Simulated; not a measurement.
**MnO (Manganosite): checking a spin model with pencil and paper**

Task: from a short table of exchange couplings for MnO (Manganosite), derive the molecular field and what follows from it.

Program: an electronic-structure code. Level of theory: PBE with U = 3.2 eV on Mn d; plane-wave spin-polarised DFT, collinear, default PAW files, exchange couplings from one run's states. Results are calculated unless marked as measured.

**Measured values to reproduce.**

“Magnetic structure determination from the magnetic pair distribution function (mPDF): ground state of MnO” (2014, arxiv:1410.6377) quotes from earlier work for MnO, rock salt (powder): ordering temperature (Neel temperature) 118 K [literature value from earlier neutron diffraction studies, not measured on this sample].

In doubt: couplings from runs with rigid moments are approximate, which bears on exchange couplings and what follows from them.

## (1) The structure

The structure is cubic, space group Fm-3m (No. 225). The conventional cell has a = 4.446 Å, b = 4.446 Å, c = 4.446 Å, α = 90.00°, β = 90.00°, γ = 90.00°. Mn has 6 O at 2.22 Å nearest. Nearest to O lie 6 Mn at 2.22 Å. Farther neighbours and most contacts between anions are not listed.

## (2) What the run gave

input.yaml

```yaml
crystal:
  lattice:
    - [0.0, 2.223, 2.223]
    - [2.223, 0.0, 2.223]
    - [4.446, 4.446, 0.0]
  atoms:
    - { symbol: Mn, position: [0.0, 0.0, 0.0], spin: 4.2 }
    - { symbol: Mn, position: [0.0, 0.0, 0.5], spin: -4.2 }
    - { symbol: O, position: [0.5, 0.5, 0.25] }
    - { symbol: O, position: [0.5, 0.5, 0.75] }
magnetization:
  spin_polarized: true
kpoints:
  mp_grid: { grid: [10, 10, 5] }
  band_path:
    path:
      - [0.0, 0.0, 0.0]
      - [0.0, 0.0, -0.5]
      - [0.3125, 0.625, 0.125]
      - [0.3125, 0.6875, 0.5]
      - [0.5, 0.5, 0.5]
      - [0.0, 0.0, 0.0]
      - [0.34375, 0.6875, 0.6875]
    npoints: 11
hamiltonian:
  xc: pbe
  hubbard: { sites: [{ species: Mn, l: d, u_eff: 3.2 }] }
scf:
  occupations: { method: fermi_dirac, width: 0.02 }
  lower_state_search: "off"
output:
  write_bands: true
  eigenstates:
    nscf_kmesh: { grid: [14, 14, 7] }
    top_band: c42
    exchange_couplings: { magnetic: [{ species: Mn }], moments: constrained }
checkpoint:
  read: ground.run
```

Run with:

```
$ dft run input.yaml --threads 2 --pin off --max-ram 5120MiB --backend cpu --events-out ev --progress --plain --runs-dir out
```

Numbers of over 12 decimals in the logs are rounded to 6 here.

Output:

```text
[...]
k-point 1 ↑: bands = [... 17 lower, 9.8176, 9.8337, 11.5519, 11.5519, 14.2316, 16.0405, 16.2531, 16.2531, ... 6 higher]
  k-point 2 ↑: bands = [... 17 lower, 9.4632, 9.7038, 11.8732, 11.8732, 15.3976, 15.8626, 16.2200, 16.2200, ... 6 higher]
  k-point 57 ↓: bands = [... 17 lower, 9.8237, 10.1095, 11.1626, 11.5541, 16.3291, 16.4468, 16.7227, 17.0918, ... 6 higher]
Occupation matrices written to <dir>
[key lines of the parts left out:]
SCF converged after 2 iterations
Magnetization: 0.0000 μB (21.0000 up, 21.0000 down)
Free energy (F): -8931.433890 eV
Fermi energy:    12.734822 eV
```

It took 24 min on 2 threads of Arm Neoverse V2, shared host; peak memory 2 GiB; 49 min of CPU time.

This run about the antiferromagnetic state, at constrained moments, gave the couplings below. The convention is E = −Σ J_ij e_i·e_j over ordered pairs of unit vectors, so every pair counts twice and J > 0 favours parallel moments. The Mn atoms that carry the moments see the same couplings, so one of them stands for all; s is +1 for neighbours whose moment is parallel in this state and −1 for opposed ones.

| distance (Å) | neighbours z | s | J (meV) |
| --- | --- | --- | --- |
| 3.14 | 6 | +1 | -3.61 |
| 3.14 | 6 | -1 | -4.28 |
| 4.45 | 6 | -1 | -3.08 |
| 5.45 | 6 | +1 | -0.0169 |
| 5.45 | 6 | +1 | -0.00498 |
| 5.45 | 12 | -1 | -0.02 |
| 6.29 | 6 | +1 | -0.0851 |
| 6.29 | 6 | +1 | -0.0752 |
| 7.03 | 12 | +1 | -0.0464 |
| 7.03 | 12 | -1 | -0.0554 |

Shells beyond 7.03 Å are left out: from this cut on the running sum stays, over the next shells, within 2.5 % of the sum out to 9.4 Å, so closeness to the program's value is partly built in; the exercise shows the formula.

## (3) The molecular field

In mean field each spin sees h = 2 J₀ m along its own direction, with J₀ = Σ z s J (the 2 comes from counting each pair twice). For classical unit spins m = coth x − 1/x with x = h/k_BT, which is x/3 for small x, so order sets in at k_BT = 2 J₀/3.

| distance (Å) | z × s × J | term (meV) | running J₀ (meV) | 2 J₀/3k_B (K) |
| --- | --- | --- | --- | --- |
| 3.14 | 6 × (+1) × (-3.61) | -21.7 | -21.7 | -168 |
| 3.14 | 6 × (-1) × (-4.28) | 25.7 | 4.02 | 31.1 |
| 4.45 | 6 × (-1) × (-3.08) | 18.5 | 22.5 | 174 |
| 5.45 | 6 × (+1) × (-0.0169) | -0.101 | 22.4 | 173 |
| 5.45 | 6 × (+1) × (-0.00498) | -0.0299 | 22.4 | 173 |
| 5.45 | 12 × (-1) × (-0.02) | 0.24 | 22.6 | 175 |
| 6.29 | 6 × (+1) × (-0.0851) | -0.511 | 22.1 | 171 |
| 6.29 | 6 × (+1) × (-0.0752) | -0.451 | 21.6 | 167 |
| 7.03 | 12 × (+1) × (-0.0464) | -0.557 | 21.1 | 163 |
| 7.03 | 12 × (-1) × (-0.0554) | 0.665 | 21.8 | 168 |

With k_B = 0.08617 meV/K: T = 2 × 21.75 / (3 × 0.08617) = 168 K. The program, summing all shells, gives 169 K.

## (4) A check against total energies

The energy of a collinear order is −Σ z s J a spin, with the signs s of that order. Summed by program over every pair out to 9.4 Å, against the free energies of self-consistent runs at a smearing of 0.02 eV (meV a magnetic atom, above «antiferro q=(0,0,1/2) +−»; q in fractions of the reciprocal vectors of the smallest cell):

| typed order | from the couplings | self-consistent | largest moment (μB) |
| --- | --- | --- | --- |
| antiferro q=(0,1/2,1/2) +− | 24.9 | 27.7 | 4.25 |
| ferro + | 90.3 | 90.3 | 4.26 |

## (5) What came out

| Item | Value |
| --- | --- |
| J₀ from the table | 21.8 meV |
| mean-field temperature by hand | 168 K |
| mean-field temperature of the program | 169 K |

What this shows: The table gives J₀ = 21.8 meV and a mean-field temperature of 168 K, 0.46 % from the program's value. Summed by distance, the neighbours at 4.45 Å support the order most, with 18.5 meV. The negative terms, 6 of 10, work against the order and lower J₀ by 23.3 meV together. The couplings miss the energies of the other orders by up to 10 %; leaving out the last 1 Å of pairs moves the sums by up to 0.0959 meV. Fluctuations lower the estimate: 107 K by Tyablikov, against 169 K in mean field.

What this leaves open: The temperatures are classical; the common factor (S+1)/S = 1.4 would raise each of them, so which level comes nearest to experiment can rest on a cancellation. In sibling runs with other settings (the kind of rotation and the Hubbard U; 7 of 7 at rigid moments) the mean-field temperature, where this order stays the lowest by its couplings, runs from 93.9 to 261 K; it is not, or not firmly, in 1 (U = 0). This exercise is set only for crystals whose listed pairs give the program's mean-field value within 4 %, so that agreement is no test of the method. Temperatures are for classical spins of fixed length. The cell is a database entry; whether it is the phase that this substance takes at low temperature was not checked, so the results belong to this structure alone. Left out of this account: 5 Monte Carlo runs that failed a check (kept pairs that miss the full mean field or do not join the spins in all directions, a cold end out of equilibrium, or a doubtful anisotropy). The program's own search for lower states was off in the run that this rests on.

Calculation against experiment:

| quantity | measured | mean field, by hand | Tyablikov |
| --- | --- | --- | --- |
| ordering temperature (K) | 118 | 168 (+42.6 %) | 107 (-9.3 %) |

Measured values from arxiv:1410.6377 (2014).

How well it matches: For the ordering temperature, of the levels listed nearest comes Tyablikov (-9.3 %) and farthest mean field, by hand (+42.6 %). No cell relaxation is part of this session.

[Logs and program files are shortened in this print: banners, set-up blocks, solver, clock and traceback lines can be left out without a mark of their own.]

[Logs are printed without paths, hosts, clocks, repeated set-up lines and the standing remarks that a program may print on its own settings, such as how far it seeks lower states.]

[Hosts, paths, dates, database ids (printed as entryN), source tags and the programs' standing remarks are cut or masked in the printed files.]

[Where a cell is said to come from a database of computed structures, the database is the Materials Project.]
